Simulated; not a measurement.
# Band extrema and thermoelectric coefficients of CSO, part 3 of 4

Aim: where do the bands of CSO have their extrema, how heavy are electrons and holes, and what Seebeck coefficient follows?

DFT PBEsol, scalar-relativistic, plane waves, PAW; PAW set soft_1.

So far, gap on the ground-state mesh (eV): step 2 (a first look on a coarse mesh) 4.92; step 3 (relaxing cell and atoms, k-mesh 6×6×6) 4.91; step 4 (relaxing cell and atoms, k-mesh 6×6×6, smearing width 0.02 eV) 4.87.

## (5) Tighter thresholds

The runs that follow take small differences, which need a base closer to rest than an ordinary relaxation gives.

File input.yaml:

```yaml
crystal:
  lattice:
    - [2.7324490369, -3.3212286438, -0.0267011626]
    - [2.7324490369, 3.3212286438, -0.0267011626]
    - [-1.0192695477, 0.0, 4.067296111]
  atoms:
    - { symbol: C, position: [0.5807287586, 0.5807287586, 0.2496686221] }
    - { symbol: S, position: [0.3189612897, 0.3189612897, 0.9907644405] }
    - { symbol: O, position: [0.7761209518, 0.7761209518, 0.4428459372] }
kpoints:
  mp_grid: { grid: [6, 6, 6] }
hamiltonian:
  xc: pbesol
  pseudopotentials: { kind: paw, paw: { folder: soft_1 }, xc_functional: pbe }
scf:
  occupations: { method: fixed }
output:
  forces: true
  stress: true
  eigenvalues: true
  write_density: true
  write_potential: true
  elf: true
  volumetric_format: npy
relax:
  adjacent_minimum: "off"
  f_tol: 0.001
  max_steps: 60
  cell: { stress_tol: 0.01 }
```

Started as:

```sh
$ dft run input.yaml --threads 4 --pin off --max-ram 10240MiB --backend cpu --events-out ev --progress --plain --runs-dir out
```

Numbers of over 12 decimals in the logs are rounded to 6 here.

The log of the run:

```text
[...]
Crystal: 3 atoms, lattice volume = 73.641 Å³
Basis set: ecut = 420 eV, 1423 PW (Γ), exchange–correlation on 60×60×60 points (8 copies of the dense FFT grid, shifted against one another)
Bands: 12, of which v1, the nominal top of the filled ones, is band 8 counted from 1 (7 counted from 0)
Symmetry: 2 space group operations
[...]
k-points: 68 of 216 (time reversal used)
[...]
SCF iter   1: F=—  HF=-1692.055398 eV  |F-HF|=—  |Δ(HF+E_count)|=         —  Δρ=5.83e-2  dr2=2.41e0  ethr=3.10e-3  ⟨swp⟩=5.1  Hψ=4988  notcnv=0  defer=122
[...]
SCF iter   9: F=-1691.298965 eV  HF=-1691.298965 eV  |F-HF|=6.41e-9  |Δ(HF+E_count)|=   5.28e-8  Δρ=5.36e-6  dr2=1.75e-8  ethr=6.25e-10  ⟨swp⟩=13.9  Hψ=8140  notcnv=0
SCF 1 converged in 9 iterations: F = -1691.298965 eV  dr2 = 1.75e-8
[...]
relax step   1: F+E_penalty+E_count = -1691.29896451 eV  Δ(F+E_penalty+E_count) = +0.000e0 eV  max|allowed force component| = 4.608e-3 eV/Å  Δτ_max = 0.0000 Å  P = -0.004 GPa  Ω = 73.641 Å³  (9 SCF iters, dr2 threshold 1.00e-7 eV, accepted)
Crystal: 3 atoms, lattice volume = 73.577 Å³
[...]
SCF iter   5: F=-1691.299069 eV  HF=-1691.299069 eV  |F-HF|=2.01e-9  |Δ(HF+E_count)|=   5.60e-8  Δρ=3.89e-6  dr2=4.31e-9  ethr=4.14e-11  ⟨swp⟩=10.3  Hψ=7926  notcnv=0
SCF 2 converged in 5 iterations: F = -1691.299069 eV  dr2 = 4.31e-9
relax step   2: F+E_penalty+E_count = -1691.29906876 eV  Δ(F+E_penalty+E_count) = -1.043e-4 eV  max|allowed force component| = 6.841e-4 eV/Å  Δτ_max = 0.0012 Å  P = -0.008 GPa  Ω = 73.577 Å³  energy of the carried Pulay correction = +6.763e-5 eV  (5 SCF iters, dr2 threshold 6.63e-9 eV, accepted)
Crystal: 3 atoms, lattice volume = 73.237 Å³
Basis set: ecut = 420 eV, 1413 PW (Γ), exchange–correlation on 60×60×60 points (8 copies of the dense FFT grid, shifted against one another)
[...]
SCF iter   7: F=-1691.299512 eV  HF=-1691.299512 eV  |F-HF|=2.05e-10  |Δ(HF+E_count)|=   4.17e-9  Δρ=8.19e-7  dr2=1.94e-10  ethr=3.03e-11  ⟨swp⟩=10.6  Hψ=6508  notcnv=0
SCF 3 converged in 7 iterations: F = -1691.299512 eV  dr2 = 1.94e-10
relax step   3: F+E_penalty+E_count = -1691.29951165 eV  Δ(F+E_penalty+E_count) = -4.429e-4 eV  max|allowed force component| = 3.755e-3 eV/Å  Δτ_max = 0.0038 Å  P = -0.005 GPa  Ω = 73.237 Å³  energy of the carried Pulay correction = +4.249e-4 eV  (7 SCF iters, dr2 threshold 4.85e-9 eV, accepted)
[... from here on, the SCF cycles and remarks between the steps are left out ...]
relax step   4: F+E_penalty+E_count = -1691.29954754 eV  Δ(F+E_penalty+E_count) = -3.588e-5 eV  max|allowed force component| = 1.445e-3 eV/Å  Δτ_max = 0.0025 Å  P = -0.001 GPa  Ω = 73.206 Å³  energy of the carried Pulay correction = +4.574e-4 eV  (7 SCF iters, dr2 threshold 8.84e-10 eV, accepted)
relax step   5: F+E_penalty+E_count = -1691.29957669 eV  Δ(F+E_penalty+E_count) = -2.915e-5 eV  max|allowed force component| = 1.425e-3 eV/Å  Δτ_max = 0.0007 Å  P = +0.002 GPa  Ω = 73.182 Å³  energy of the carried Pulay correction = +4.832e-4 eV  (6 SCF iters, dr2 threshold 2.85e-10 eV, accepted)
relax step   6: F+E_penalty+E_count = -1691.29959403 eV  Δ(F+E_penalty+E_count) = -1.734e-5 eV  max|allowed force component| = 2.450e-3 eV/Å  Δτ_max = 0.0009 Å  P = +0.003 GPa  Ω = 73.168 Å³  energy of the carried Pulay correction = +4.970e-4 eV  (7 SCF iters, dr2 threshold 1.27e-10 eV, accepted)
relax step   7: F+E_penalty+E_count = -1691.29957899 eV  Δ(F+E_penalty+E_count) = +1.505e-5 eV  max|allowed force component| = 1.078e-3 eV/Å  Δτ_max = 0.0002 Å  P = +0.002 GPa  Ω = 73.183 Å³  energy of the carried Pulay correction = +4.816e-4 eV  (5 SCF iters, dr2 threshold 3.75e-10 eV, accepted)
relax step   8: F+E_penalty+E_count = -1691.29955861 eV  Δ(F+E_penalty+E_count) = +2.038e-5 eV  max|allowed force component| = 6.238e-4 eV/Å  Δτ_max = 0.0002 Å  P = -0.000 GPa  Ω = 73.203 Å³  energy of the carried Pulay correction = +4.611e-4 eV  (6 SCF iters, dr2 threshold 7.26e-11 eV, accepted)
relax step   9: F+E_penalty+E_count = -1691.29904312 eV  Δ(F+E_penalty+E_count) = +5.155e-4 eV  max|allowed force component| = 6.922e-4 eV/Å  Δτ_max = 0.0000 Å  P = -0.011 GPa  Ω = 73.203 Å³  stress off target by 3.78e-2 GPa  SCF on the basis re-selected at this cell (its energy is not comparable with the rows above)  (9 SCF iters)
relax step  10: F+E_penalty+E_count = -1691.29921155 eV  Δ(F+E_penalty+E_count) = -1.684e-4 eV  max|allowed force component| = 7.966e-3 eV/Å  Δτ_max = 0.0037 Å  P = -0.012 GPa  Ω = 73.043 Å³  energy of the carried Pulay correction = +1.262e-4 eV  (6 SCF iters, dr2 threshold 3.58e-9 eV, accepted)
relax step  11: F+E_penalty+E_count = -1691.29917602 eV  Δ(F+E_penalty+E_count) = +3.553e-5 eV  max|allowed force component| = 3.888e-3 eV/Å  Δτ_max = 0.0019 Å  P = -0.002 GPa  Ω = 73.066 Å³  energy of the carried Pulay correction = +8.312e-5 eV  (6 SCF iters, dr2 threshold 4.24e-9 eV, accepted)
relax step  12: F+E_penalty+E_count = -1691.29918127 eV  Δ(F+E_penalty+E_count) = -5.258e-6 eV  max|allowed force component| = 7.866e-4 eV/Å  Δτ_max = 0.0004 Å  P = +0.001 GPa  Ω = 73.062 Å³  energy of the carried Pulay correction = +8.800e-5 eV  (5 SCF iters, dr2 threshold 9.45e-10 eV, accepted)
[...]
SCF iter   8: F=-1691.299111 eV  HF=-1691.299111 eV  |F-HF|=4.55e-13  |Δ(HF+E_count)|=  3.87e-12  Δρ=4.62e-8  dr2=6.96e-13  ethr=1.00e-12  ⟨swp⟩=10.3  Hψ=6375  notcnv=0
SCF 13 converged in 8 iterations: F = -1691.299111 eV  dr2 = 6.96e-13
relax step  13: F+E_penalty+E_count = -1691.29911101 eV  Δ(F+E_penalty+E_count) = +7.026e-5 eV  max|allowed force component| = 7.592e-4 eV/Å  Δτ_max = 0.0000 Å  P = -0.001 GPa  Ω = 73.062 Å³  stress off target by 9.99e-3 GPa  SCF on the basis re-selected at this cell (its energy is not comparable with the rows above)  (8 SCF iters)
[...]
SCF converged after 8 iterations
Free energy (F): -1691.299111 eV
[...]
Internal energy: -1691.299111 eV  (E = F + TS)
E sigma→0 (E₀):  -1691.299111 eV
Fermi energy:    -1.495560 eV
[...]
--- Forces (eV/Å), atoms counted from 1 ---
  atom   1  C      0.00066025    -0.00000000     0.00075919
  atom   2  S     -0.00065410     0.00000000    -0.00070962
  atom   3  O     -0.00000621     0.00000000    -0.00004967
  max |Σ_I F_I| component: 1.06e-7 eV/Å
--- Stress (GPa, compression-positive) ---
        0.001289       0.000000      -0.005272
        0.000000      -0.009995       0.000000
       -0.005277       0.000000       0.004599
  P = ⅓ Tr σ = -0.0014 GPa (-0.014 kbar)
--- Band table (eV; the first three rows and the last of 68) ---
  k-point 0: bands = [... 4 lower, -5.7578, -5.5394, -1.6511, -1.6318, 3.3979, 3.4072, 4.0959, 7.0536]
  k-point 1: bands = [... 4 lower, -5.7723, -5.6380, -1.7342, -1.6152, 3.4367, 3.5174, 4.5876, 7.0315]
  k-point 2: bands = [... 4 lower, -5.7875, -5.7779, -1.9212, -1.5421, 3.5143, 3.8452, 5.6522, 7.0022]
  k-point 67: bands = [... 4 lower, -6.1074, -6.0621, -2.0648, -2.0402, 4.2119, 4.2272, 6.0259, 8.0331]
--- Relaxed structure (11 steps of the walk, 11 accepted, 2 SCFs on fresh bases) ---
[...]
cell:  # Å, volume = 73.0619 Å³
    - [2.740332, -3.278240, -0.035932]
    - [2.740332, 3.278240, -0.035932]
    - [-1.035826, -1.3154306178840175e-17, 4.080047]
  atoms:
    - { symbol: C, position: [0.580691, 0.580691, 0.249785] }
    - { symbol: S, position: [0.319418, 0.319418, 0.989274] }
    - { symbol: O, position: [0.775702, 0.775702, 0.444220] }
```

The job ended after 28 s (4 threads of Arm Neoverse V1, shared host; peak memory 0.42 GiB).

The steps of the relaxation:

| step | energy less that of the first step (eV) | largest force component (eV/Å) | pressure (GPa) | volume (Å³) |
| --- | --- | --- | --- | --- |
| 1 | 0.0000 | 0.0046 | 0.00 | 73.64 |
| 2 | -0.0001 | 0.0007 | -0.01 | 73.58 |
| 3 | -0.0005 | 0.0038 | 0.00 | 73.24 |
| 4 | -0.0006 | 0.0014 | 0.00 | 73.21 |
| 5 | -0.0006 | 0.0014 | 0.00 | 73.18 |
| 6 | -0.0006 | 0.0024 | 0.00 | 73.17 |
| 7 | -0.0006 | 0.0011 | 0.00 | 73.18 |
| 8 | -0.0006 | 0.0006 | 0.00 | 73.20 |
| 9* | -0.0001 | 0.0007 | -0.01 | 73.20 |
| 10 | -0.0002 | 0.0080 | -0.01 | 73.04 |
| 11 | -0.0002 | 0.0039 | 0.00 | 73.07 |
| 12 | -0.0002 | 0.0008 | 0.00 | 73.06 |
| 13* | -0.0001 | 0.0008 | 0.00 | 73.06 |

Relaxation steps marked * repeat the geometry before them on a plane-wave basis chosen anew for their cell, so energy and pressure can jump there.

The run keeps the 2 symmetry operations that it works with, so distortions that break them were not tested.

| cell as run | before | after | change |
| --- | --- | --- | --- |
| a (Å) | 4.301 | 4.273 | -0.7 % |
| b (Å) | 4.301 | 4.273 | -0.7 % |
| c (Å) | 4.193 | 4.209 | +0.4 % |
| α (°) | 99.23 | 99.55 | +0.3 % |
| β (°) | 99.23 | 99.55 | +0.3 % |
| γ (°) | 101.11 | 100.21 | -0.9 % |
| volume (Å³/atom) | 24.55 | 24.35 | -0.8 % |

Final coordinates:

```
C S O
1.0
     2.74033   -3.27824   -0.03593
     2.74033    3.27824   -0.03593
    -1.03583    0.00000    4.08005
C S O
1 1 1
Direct
  0.58069 0.58069 0.24979
  0.31942 0.31942 0.98927
  0.77570 0.77570 0.44422
```

This step gave:

```yaml
free_energy: -1691.2991 eV
pressure: -0.001369 GPa
energy_per_atom: -563.7664 eV
volume_per_atom: 24.35 Å³/atom
gap_on_the_ground_state_mesh: 4.862 eV
direct_gap_on_the_ground_state_mesh: 5.004 eV
```

Electrostatic potential energy in the ac plane of the conventional cell at fractional y = 0.000, with atoms of C and S and O within 0.2 Å of it. With pseudopotentials it is smooth inside the atoms' cores, unlike the true potential.

Values in eV, 11 rows by 15 columns, each cell a mean:
```
  4   1 -12 -40 -37 -39 -32  -6   2   4   5   5   6   6   5
  4   2  -7 -27 -36 -29 -10   1   4   5   5   6   6   6   5
  5   3   0  -5  -7  -3   2   4   5   5   6   6   6   6   5
  5   4   4   3   3   4   5   5   5   5   5   3   1   4   5
  5   5   5   5   5   5   5   5   4   3  -3 -22 -25 -10   4
  6   6   6   6   5   5   4   3   0  -4 -28 -44 -42 -21   3
  6   6   6   6   5   4   2  -4 -21 -32 -45 -47 -38 -11   5
  6   6   5   5   3   2  -2 -24 -48 -50 -43 -27 -12   2   5
  6   5   4   1  -6 -12 -14 -36 -50 -47 -22  -1   3   5   6
  5   4   1 -13 -34 -40 -35 -27 -32 -21  -4   3   5   5   6
  5   3  -6 -34 -37 -36 -41 -16  -4   0   3   4   5   6   5
```
Columns run along a (5.5 Å; values clipped at the 3rd and 97th percentile), rows up along c (4.2 Å), edges of the conventional cell, whose origin can differ from the input's. Atoms in or near the plane, at fractional coordinates: C at (0.58, 0.25), S at (0.32, 0.99), O at (0.78, 0.44).

Valence density in the ac plane of the conventional cell at fractional y = 0.000, with atoms of C and S and O within 0.2 Å of it. It is the smooth field of the valence electrons, not physical close to the nuclei.

Ten steps, logarithmic in the rise over the least value, from '0' (0.0 e/Å³) to '9' (6.5 e/Å³), each cell a mean:
```
125655643100000
024566531000000
013444310001110
001222100123432
100000001257863
100000113579974
000011245789963
000123466787641
001345677664310
013566676542100
024654665310000
```
Columns run along a (5.5 Å), rows up along c (4.2 Å), edges of the conventional cell, whose origin can differ from the input's. Atoms in or near the plane, at fractional coordinates: C at (0.58, 0.25), S at (0.32, 0.99), O at (0.78, 0.44).

ELF in the ac plane of the conventional cell at fractional y = 0.000, with atoms of C and S and O within 0.2 Å of it. It is the smooth field of the valence electrons, not physical close to the nuclei.

Values, 11 rows by 15 columns, each cell a mean:
```
0.30 0.73 0.87 0.67 0.20 0.30 0.65 0.72 0.57 0.32 0.09 0.01 0.00 0.00 0.02
0.14 0.58 0.82 0.82 0.76 0.83 0.85 0.72 0.41 0.12 0.02 0.02 0.05 0.03 0.01
0.03 0.29 0.70 0.86 0.90 0.90 0.81 0.51 0.14 0.02 0.07 0.27 0.39 0.28 0.07
0.04 0.07 0.38 0.66 0.72 0.63 0.38 0.10 0.03 0.12 0.42 0.70 0.78 0.71 0.38
0.15 0.02 0.08 0.20 0.21 0.12 0.04 0.03 0.13 0.38 0.69 0.82 0.86 0.86 0.67
0.26 0.01 0.01 0.02 0.02 0.04 0.10 0.23 0.41 0.63 0.72 0.55 0.71 0.87 0.75
0.17 0.01 0.04 0.13 0.23 0.31 0.44 0.57 0.56 0.69 0.74 0.50 0.71 0.83 0.64
0.04 0.04 0.28 0.54 0.61 0.61 0.71 0.71 0.29 0.38 0.76 0.73 0.74 0.67 0.35
0.03 0.28 0.69 0.83 0.80 0.73 0.79 0.79 0.32 0.30 0.63 0.58 0.46 0.29 0.07
0.14 0.61 0.87 0.90 0.69 0.44 0.66 0.84 0.73 0.61 0.50 0.29 0.14 0.05 0.01
0.31 0.76 0.90 0.80 0.24 0.06 0.42 0.76 0.74 0.57 0.29 0.09 0.02 0.00 0.02
```
Columns run along a (5.5 Å), rows up along c (4.2 Å), edges of the conventional cell, whose origin can differ from the input's. Atoms in or near the plane, at fractional coordinates: C at (0.58, 0.25), S at (0.32, 0.99), O at (0.78, 0.44).

## (6) Bands over the whole zone

A mesh of 10×10×10 points at fixed density shows where the extrema lie and feeds the interpolation.

File input.yaml:

```yaml
crystal:
  lattice:
    - [2.7403321545, -3.2782401587, -0.0359321691]
    - [2.7403321545, 3.2782401587, -0.0359321691]
    - [-1.0358260523, 0.0, 4.0800466303]
  atoms:
    - { symbol: C, position: [0.5806909415, 0.5806909415, 0.2497854954] }
    - { symbol: S, position: [0.3194175825, 0.3194175825, 0.9892737687] }
    - { symbol: O, position: [0.7757024761, 0.7757024761, 0.4442197357] }
kpoints:
  mp_grid: { grid: [6, 6, 6] }
  band_path:
    path:
      - [[0.0, 0.0, 0.0], [-0.5, 0.5, 0.0], [-0.5, 0.5, 0.5], [0.0, 0.0, 0.5], [0.0, 0.0, 0.0]]
      - [[-0.5, 0.0, 0.5], [0.0, 0.0, 0.0], [-0.5, 0.0, 0.0]]
    npoints: 8
hamiltonian:
  xc: pbesol
  pseudopotentials: { kind: paw, paw: { folder: soft_1 }, xc_functional: pbe }
scf:
  occupations: { method: gaussian, width: 0.01 }
  n_extra_bands: 9
output:
  eigenvalues: true
  boltztrap: { nscf_kmesh: [10, 10, 10] }
checkpoint:
  read: start.run
  write: ck
  compress: false
  write_wavefunctions: false
  write_every: 100000
```

The log of the run:

```text
Warning: checkpoint.read: basis.xc_grid differs: saved 2, current 1 (points along each axis for each point of the dense box; where the key is left out runs that use forces, runs that use the stress, dielectric runs by a finite field, finite-displacement phonons, runs of phonons.displacement_patterns under a GGA or a meta-GGA, phonons by method: dfpt, dielectric runs by the response, runs on support functions, runs on [...]
[...]
Crystal: 3 atoms, lattice volume = 73.062 Å³
Basis set: ecut = 420 eV, 1407 PW (Γ)
Bands: 17, of which v1, the nominal top of the filled ones, is band 8 counted from 1 (7 counted from 0)
Symmetry: 2 space group operations
[...]
k-points: 68 of 216 (time reversal used)
[...]
SCF iter   3: F=-1691.299180 eV  HF=-1691.299180 eV  |F-HF|=3.86e-8  |Δ(HF+E_count)|=   5.99e-8  Δρ=9.62e-6  dr2=5.61e-8  ethr=6.25e-10  ⟨swp⟩=1.6  Hψ=3203  notcnv=0
SCF 1 converged in 3 iterations: F = -1691.299180 eV  dr2 = 5.61e-8
[...]
NSCF: frozen V_eff on 50 k-points
[...]
SCF converged after 3 iterations
Free energy (F): -1691.299180 eV
[...]
Internal energy: -1691.299180 eV  (E = F + TS)
E sigma→0 (E₀):  -1691.299180 eV
Fermi energy:    0.935517 eV
[...]
--- Band table (eV; the first three rows and the last of 68) ---
  k-point 0: bands = [... 4 lower, -5.7577, -5.5394, -1.6512, -1.6319, 3.3978, 3.4072, 4.0957, 7.0536, ... 5 higher]
  k-point 1: bands = [... 4 lower, -5.7723, -5.6380, -1.7343, -1.6153, 3.4367, 3.5174, 4.5874, 7.0314, ... 5 higher]
  k-point 2: bands = [... 4 lower, -5.7875, -5.7779, -1.9213, -1.5422, 3.5143, 3.8452, 5.6521, 7.0021, ... 5 higher]
  k-point 67: bands = [... 4 lower, -6.1074, -6.0621, -2.0649, -2.0403, 4.2119, 4.2272, 6.0259, 8.0329, ... 5 higher]
```

Elapsed: 8.6 s, on 4 threads; peak memory 0.41 GiB.

This step gave:

```
free energy : -1691.2992 eV
```

The electronic bands at the labelled points (eV, zero at the Fermi level of the run; v1 is the highest filled band, c1 the lowest empty one):

| point | v2 | v1 | c1 | c2 | c3 | c4 |
| --- | --- | --- | --- | --- | --- | --- |
| Γ | -2.59 | -2.57 | 2.46 | 2.47 | 3.16 | 6.12 |
| halfway | -2.67 | -2.58 | 2.50 | 2.57 | 4.35 | 6.02 |
| Y | -2.64 | -2.58 | 2.49 | 2.85 | 4.58 | 6.39 |
| halfway | -2.81 | -2.80 | 2.90 | 3.06 | 4.89 | 6.69 |
| M | -3.00 | -2.98 | 3.28 | 3.29 | 5.09 | 7.10 |
| halfway | -2.94 | -2.70 | 2.95 | 3.24 | 5.48 | 6.33 |
| A | -2.94 | -2.44 | 2.62 | 3.09 | 5.61 | 6.03 |
| halfway | -2.77 | -2.52 | 2.54 | 2.74 | 4.15 | 6.08 |
| Γ | -2.59 | -2.57 | 2.46 | 2.47 | 3.16 | 6.12 |
| jump to L2 | -2.65 | -2.60 | 2.49 | 2.85 | 4.59 | 6.34 |
| halfway | -2.67 | -2.59 | 2.50 | 2.58 | 4.37 | 6.02 |
| Γ | -2.59 | -2.57 | 2.46 | 2.47 | 3.16 | 6.12 |
| halfway | -2.76 | -2.50 | 2.54 | 2.72 | 4.12 | 6.09 |
| V2 | -2.91 | -2.43 | 2.61 | 3.06 | 5.58 | 6.02 |

The electronic bands as a text plot (rows in eV, shown from -3.0 to 6.9 only; labels by their first letter):

```
    6.7 |             +++     ++   +
    6.3 |+     +++++++          +++          ++++++     +++
    5.9 | +++++                    ++++++++++      +++++   ++++++
    5.5 |                      ++++ ++++                       ++
    5.1 |              ++++++++         +                     +
    4.7 |      ++++++++                  +     ++++          +
    4.2 |     +                           +        +        +
    3.8 |   ++                             +        +++    +
    3.4 | ++              +++++++           ++         + ++
    3.0 |+       +++++++++    ++++++++++++    ++        +    ++++
    2.6 |++++++++++++++            ++++++++++++++++++++++++++++++
    2.2 |
    1.8 |
    1.3 |
    0.9 |
    0.5 |
    0.1 |
   -0.3 |
   -0.7 |
   -1.1 |
   -1.6 |
   -2.0 |
   -2.4 |***********               ************       ***********
   -2.8 |************************************ *******************
         Γ         Y       M         A       Γ|L        Γ       V
```

On this path the gap is indirect, 4.85 eV, with the valence top at V2 and the conduction bottom between Γ and Y. The least direct gap is 4.99 eV.

## (7) Locating the extrema

An extremum need not lie on a mesh point. Small steps around each candidate give slope and curvature, and a Newton step moves towards the true extremum.

input.yaml, the sections that differ from step 6:

```yaml
kpoints:
  mp_grid: { grid: [6, 6, 6] }
output:
  eigenvalues: true
  eigenstates:
    kpoints:
      - [0.1, -0.1, 0.1]
      - [0.133263441, -0.066736559, 0.087426656]
      - [0.060207178, -0.060207178, 0.1]
      - [0.099563838, -0.100436162, 0.149525526]
      - [0.095383031, -0.048341421, 0.091109303]
      - [0.151658579, -0.104616969, 0.091109303]
      - [0.123212392, -0.076787608, 0.126129138]
      - [0.123829218, -0.076170782, 0.056089468]
      [... 30 more points cut here ...]
# crystal, hamiltonian, scf, checkpoint: as in step 6
```

The log of the run:

```text
[...]
Crystal: 3 atoms, lattice volume = 73.062 Å³
Basis set: ecut = 420 eV, 1407 PW (Γ)
Bands: 17, of which v1, the nominal top of the filled ones, is band 8 counted from 1 (7 counted from 0)
Symmetry: 2 space group operations
[...]
k-points: 68 of 216 (time reversal used)
[...]
SCF iter   3: F=-1691.299180 eV  HF=-1691.299180 eV  |F-HF|=3.86e-8  |Δ(HF+E_count)|=   5.99e-8  Δρ=9.62e-6  dr2=5.61e-8  ethr=6.25e-10  ⟨swp⟩=1.6  Hψ=3203  notcnv=0
SCF 1 converged in 3 iterations: F = -1691.299180 eV  dr2 = 5.61e-8
[...]
SCF converged after 3 iterations
Free energy (F): -1691.299180 eV
[...]
Internal energy: -1691.299180 eV  (E = F + TS)
E sigma→0 (E₀):  -1691.299180 eV
Fermi energy:    0.935517 eV
[...]
--- Band table (eV; the first three rows and the last of 68) ---
  k-point 0: bands = [... 4 lower, -5.7577, -5.5394, -1.6512, -1.6319, 3.3978, 3.4072, 4.0957, 7.0536, ... 5 higher]
  k-point 1: bands = [... 4 lower, -5.7723, -5.6380, -1.7343, -1.6153, 3.4367, 3.5174, 4.5874, 7.0314, ... 5 higher]
  k-point 2: bands = [... 4 lower, -5.7875, -5.7779, -1.9213, -1.5422, 3.5143, 3.8452, 5.6521, 7.0021, ... 5 higher]
  k-point 67: bands = [... 4 lower, -6.1074, -6.0621, -2.0649, -2.0403, 4.2119, 4.2272, 6.0259, 8.0329, ... 5 higher]
```

Run time: 3 s. Hardware: 4 threads; peak memory 0.39 GiB.

(Part 3 of 4 ends here.)

[Launcher and loader lines and one remark on files are left out of these logs.]

[Logs are printed without paths, hosts, clocks, repeated set-up lines and the standing remarks that a program may print on its own settings, such as how far it seeks lower states.]

[Hosts, paths, dates, database ids (printed as entryN), source tags and the programs' standing remarks are cut or masked in the printed files.]
